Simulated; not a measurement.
# Optical spectrum of WSeS (model structure), level by level, part 2 of 2

Aim: to see which settings the spectrum of WSeS (model structure) depends on, and what each costs. The structure is a model built here, which may or may not match a known phase.

DFT, PBE, plane-wave PAW, default files, scalar-relativistic, independent-particle optical response without local fields.

So far. Step 4 (Sum at the mesh points, 16×16×1): The static polarisability stays at 7.15 Å and the least direct gap goes from 1.70 to 1.83 eV, in 55 % of the base run's time. Step 5 (Hybrid HSE06): The static polarisability goes from 7.15 to 5.50 Å and the least direct gap goes from 1.70 to 2.16 eV, at 9.9 times the base run's time. Part of this change is the error of a sum at mesh points without interpolation, not the method.

In doubt: masses and optical values from hybrid runs of this build are listed as unsure, which bears on optical spectra.

## Step 7: Biaxial strain, x +2.0 %, y +2.0 %

How does the response follow a deformation of the cell?

File input.yaml:

```yaml
crystal:
  lattice:
    - [3.3167800333, 0.0, 0.0]
    - [-1.6583900167, 2.8724157676, 0.0]
    - [0.0, 0.0, 30.2642204952]
  atoms:
    - { symbol: W, position: [0.6666666667, 0.3333333333, 0.3139329017] }
    - { symbol: Se, position: [0.0, 0.0, 0.3705404012] }
    - { symbol: S, position: [0.0, 0.0, 0.2631270305] }
  periodic: [true, true, false]
kpoints:
  mp_grid: { grid: [9, 9, 1] }
scf:
  occupations: { method: fixed }
hamiltonian:
  xc: pbe
  pseudopotentials: { kind: paw }
output:
  optics:
    e_range: [0, 20]
    de: 0.05
    sigma: 0.15
    nscf_kmesh: { grid: [18, 18, 1] }
    bands: { spectra_wanted_up_to: 20 }
```

Started as:

```console
$ dft run input.yaml --threads 4 --pin off --max-ram 8192MiB --backend cpu --events-out ev --progress --plain --runs-dir out
```

Numbers of over 12 decimals in the logs are rounded to 6 here.

Log:

```text
[...]
Crystal: 3 atoms, lattice volume = 288.332 Å³
Basis set: ecut = 420 eV, 5753 PW (Γ)
Bands: 22, of which v1, the nominal top of the filled ones, is band 18 counted from 1 (17 counted from 0)
[...]
k-points: 12 of 81 (time reversal used)
[...]
SCF 1 converged in 12 iterations: F = -16757.974848 eV  dr2 = 4.78e-12
[...]
SCF converged after 12 iterations
Free energy (F): -16757.974848 eV
[...]
Fermi energy:    -5.402400 eV
[...]
(head of the table of spectra)
# eps_inf(xx yy zz) = 4.076274 4.076274 2.539500
# eps_inf_bands = all
# eps_inf_summed_bands(xx yy zz) = 4.068357 4.068357 2.532050
# eps_inf_completed(xx yy zz) = 4.076274 4.076274 2.539500
# k_sum = mesh_cells
# eps2_relative_error = 0.0005
# eps_inf_relative_error = 0.0039
# f_sum_n_eff(xx yy zz) = 23.443944 23.443944 23.538769 of n_electrons = 36.000000
# f_sum_n_eff_momentum_only(xx yy zz) = 22.107592 22.107592 22.182000
# n_bands = 104
# n_bands_set_by = photon_energy
# valid_up_to_ev = 27.505314
# evaluated_top_ev = 105.850000
# all_electron_strengths = true
# band_completion = completed
# lanczos_steps = 5
# wanted_up_to_ev = 20.000000
# change_inside_cells = 0.0003 (estimated)
```

Run time: 56 s. Hardware: 4 threads of Intel Xeon Platinum 8375C at 2.90GHz (Ice Lake), shared host; peak memory 1.7 GiB; 3.6 min of CPU time.

Read-outs, printed or worked out from the files:

- static polarisability along x: 7.409 Å
- onset (0.5 % absorbance, or the direct gap if higher): 1.505 eV
- strongest absorbance peak: 2.793 eV
- peak absorbance: 20.84 %
- least direct gap on the mesh: 1.505 eV
- bands summed: 104
- spectra valid up to: 27.51 eV
- program's estimate of the k-sum error in Im epsilon: 0.05 %
- electrons in the f-sum: 23.44

The atoms keep their fractional positions in the strained cell; they aren't relaxed.

The absorbance of the free sheet has structure finer than the step of the table below, so its rows give means over 0.5 eV, whole bins alone (the curve runs from 0 to 20 eV). Peaks (eV: height): base run 3.05: 18.8, 4.05: 19.9, 5.35: 17.4, 6.40: 17.9, 7.00: 16.6, 8.20: 11.0, 10.85: 14.7; biaxial strain, x +2.0 %, y +2.0 % 2.80: 20.8, 3.90: 19.3, 5.25: 17.0, 6.25: 16.7, 10.70: 14.0.

The runs together. Absorbance of the free sheet against photon energy; means over each step:

```tsv
photon energy (eV)	base run (%)	biaxial strain, x +2.0 %, y +2.0 % (%)
0.5	0	0
1.0	0	0.00238
1.5	0.627	2.07
2.0	4.16	4.37
2.5	11.8	13.6
3.0	17.3	17.3
3.5	15.1	13.0
4.0	18.3	17.8
4.5	16.5	14.9
5.0	14.0	14.8
5.5	16.5	15.6
6.0	15.2	14.8
6.5	16.2	15.4
7.0	14.7	11.1
7.5	8.88	10.0
8.0	10.4	9.04
8.5	9.20	8.75
9.0	9.94	10.5
9.5	11.5	10.7
10.0	12.2	11.0
10.5	13.2	12.9
11.0	13.8	12.7
11.5	11.7	11.3
12.0	10.5	10.6
12.5	10.8	10.5
13.0	9.45	8.44
13.5	7.84	7.67
14.0	7.83	7.95
14.5	7.36	6.88
15.0	6.28	5.83
15.5	6.19	6.09
16.0	5.56	4.95
16.5	4.64	4.78
17.0	4.57	4.14
17.5	3.73	3.29
18.0	3.14	2.47
18.5	2.43	2.22
19.0	2.15	2.12
19.5	2.12	1.91
```

The static polarisability goes from 7.15 to 7.41 Å, the least direct gap goes from 1.70 to 1.51 eV, the onset goes from 1.70 to 1.51 eV and the strongest peak, at 4.04 eV before, now lies at 2.79 eV (another peak of like height takes the lead), at about the same cost.

## Step 8: Functional PBEsol

Another local or semilocal functional on the same cell shows how much of the result is the choice of functional.

This step: DFT, PBEsol, plane-wave PAW, default files, scalar-relativistic, independent-particle optical response without local fields.

input.yaml, as its differences from that of step 7:

```diff
@@ -2,4 +2,4 @@
   lattice:
-    - [3.3167800333, 0.0, 0.0]
-    - [-1.6583900167, 2.8724157676, 0.0]
+    - [3.2517451307, 0.0, 0.0]
+    - [-1.6258725654, 2.8160938898, 0.0]
     - [0.0, 0.0, 30.2642204952]
@@ -15,3 +15,3 @@
 hamiltonian:
-  xc: pbe
+  xc: pbesol
   pseudopotentials: { kind: paw }
```

Log:

```text
[...]
Crystal: 3 atoms, lattice volume = 277.136 Å³
Basis set: ecut = 420 eV, 5525 PW (Γ)
Bands: 22, of which v1, the nominal top of the filled ones, is band 18 counted from 1 (17 counted from 0)
[...]
k-points: 12 of 81 (time reversal used)
[...]
SCF 1 converged in 13 iterations: F = -16567.835755 eV  dr2 = 6.15e-12
[...]
SCF converged after 13 iterations
Free energy (F): -16567.835755 eV
[...]
Fermi energy:    -5.482406 eV
[...]
(head of the table of spectra)
# eps_inf(xx yy zz) = 3.999831 3.999831 2.573297
# eps_inf_bands = all
# eps_inf_summed_bands(xx yy zz) = 3.991660 3.991660 2.565639
# eps_inf_completed(xx yy zz) = 3.999831 3.999831 2.573297
# k_sum = mesh_cells
# eps2_relative_error = 0.0007
# eps_inf_relative_error = 0.0039
# f_sum_n_eff(xx yy zz) = 23.461941 23.461941 23.575204 of n_electrons = 36.000000
# f_sum_n_eff_momentum_only(xx yy zz) = 22.123875 22.123875 22.209204
# n_bands = 100
# n_bands_set_by = photon_energy
# valid_up_to_ev = 27.690354
# evaluated_top_ev = 105.800000
# all_electron_strengths = true
# band_completion = completed
# lanczos_steps = 5
# wanted_up_to_ev = 20.000000
# change_inside_cells = 0.0004 (estimated)
```

It took 51 s on 4 threads; peak memory 1.7 GiB.

This step gave:

| Quantity | Value |
| --- | --- |
| static polarisability along x | 7.225 Å |
| onset (0.5 % absorbance, or the direct gap if higher) | 1.692 eV |
| strongest absorbance peak | 4.010 eV |
| peak absorbance | 19.87 % |
| least direct gap on the mesh | 1.692 eV |
| bands summed | 100 |
| spectra valid up to | 27.69 eV |
| program's estimate of the k-sum error in Im epsilon | 0.07 % |
| electrons in the f-sum | 23.46 |

The absorbance of the free sheet has structure finer than the step of the table below, so its rows give means over 0.5 eV, whole bins alone (the curve runs from 0 to 20 eV). Peaks (eV: height): base run 3.05: 18.8, 4.05: 19.9, 5.35: 17.4, 6.40: 17.9, 7.00: 16.6, 8.20: 11.0, 10.85: 14.7; functional PBEsol 3.10: 19.1, 4.00: 19.9, 5.30: 17.7, 6.40: 18.0, 7.00: 16.6, 8.20: 11.4, 10.85: 15.0.

The runs together. Table of absorbance of the free sheet by photon energy; means over each step:

```tsv
photon energy (eV)	base run (%)	functional PBEsol (%)
1.0	0	0
1.5	0.627	0.670
2.0	4.16	4.16
2.5	11.8	11.7
3.0	17.3	17.5
3.5	15.1	15.6
4.0	18.3	18.5
4.5	16.5	16.5
5.0	14.0	14.3
5.5	16.5	16.6
6.0	15.2	15.2
6.5	16.2	16.3
7.0	14.7	14.6
7.5	8.88	9.02
8.0	10.4	10.7
8.5	9.20	9.42
9.0	9.94	10.1
9.5	11.5	11.7
10.0	12.2	12.1
10.5	13.2	13.5
11.0	13.8	13.6
11.5	11.7	11.4
12.0	10.5	10.2
12.5	10.8	10.6
13.0	9.45	9.22
13.5	7.84	7.61
14.0	7.83	7.70
14.5	7.36	7.10
15.0	6.28	6.21
15.5	6.19	6.11
16.0	5.56	5.46
16.5	4.64	4.56
17.0	4.57	4.46
17.5	3.73	3.68
18.0	3.14	3.12
18.5	2.43	2.39
19.0	2.15	2.11
19.5	2.12	2.09
```

The static polarisability goes from 7.15 to 7.22 Å, the least direct gap goes from 1.70 to 1.69 eV, the onset goes from 1.70 to 1.69 eV and the strongest peak goes from 4.04 to 4.01 eV, at about the same cost.

## Step 9: Cost and result

Missteps, static runs and runs along another axis are left out of this table.

Times are for 4 threads of Intel Xeon Platinum 8375C at 2.90GHz (Ice Lake), shared host. The series side by side:

```tsv
no.	run	static polarisability along x (Å)	least direct gap on the mesh (eV)	time	memory (GiB)
1	spectrum	7.150	1.700	56 s	1.7
2	sum at the mesh points, 16×16×1 (k not converged)	7.149	1.826	30 s	1.2
3	hybrid HSE06 (k not converged)	5.496	2.160	9.2 min	2.8
4	biaxial strain, x +2.0 %, y +2.0 %	7.409	1.505	56 s	1.7
5	functional PBEsol	7.225	1.692	51 s	1.7
```

## Step 10: Results

```yaml
static_polarisability_along_x: 7.15 Å
onset_0p5_absorbance_or_the_direct_gap_if_higher: 1.70 eV
strongest_absorbance_peak: 4.04 eV
peak_absorbance: 19.9 %
```

**Reading.** The static polarisability, missteps apart, moves most in “hybrid HSE06” (-23 %, partly through the sum over k), “biaxial strain, x +2.0 %, y +2.0 %” (+4 %) and “functional PBEsol” (+1 %). It changes by under 1 % in “sum at the mesh points, 16×16×1”. Lines 0.15 eV wide carry a tail of absorption under the direct gap, past the threshold already at 1.57 eV. Across the runs of step 9 the static polarisability along x runs from 5.50 Å (hybrid HSE06 (k not converged)) to 7.41 Å (biaxial strain, x +2.0 %, y +2.0 %), while the wall time spans a factor of 18. Excitons and phonon-assisted transitions are missing, and so are local fields; PBE gaps are as a rule too small, which pulls the onset down and the polarisability up. In the base run ε includes the program's bounded estimate of what the bands above those summed add. Spin-orbit coupling is left out although heavy atoms are present. In the base run the cell is 30.3 Å high, and the in-plane polarisability is (ε − 1) times that height over 4π; a run in another cell uses its own height.

[Logs are printed without paths, hosts, clocks, repeated set-up lines and the standing remarks that a program may print on its own settings, such as how far it seeks lower states.]

[Hosts, paths, dates, database ids (printed as entryN), source tags and the programs' standing remarks are cut or masked in the printed files.]
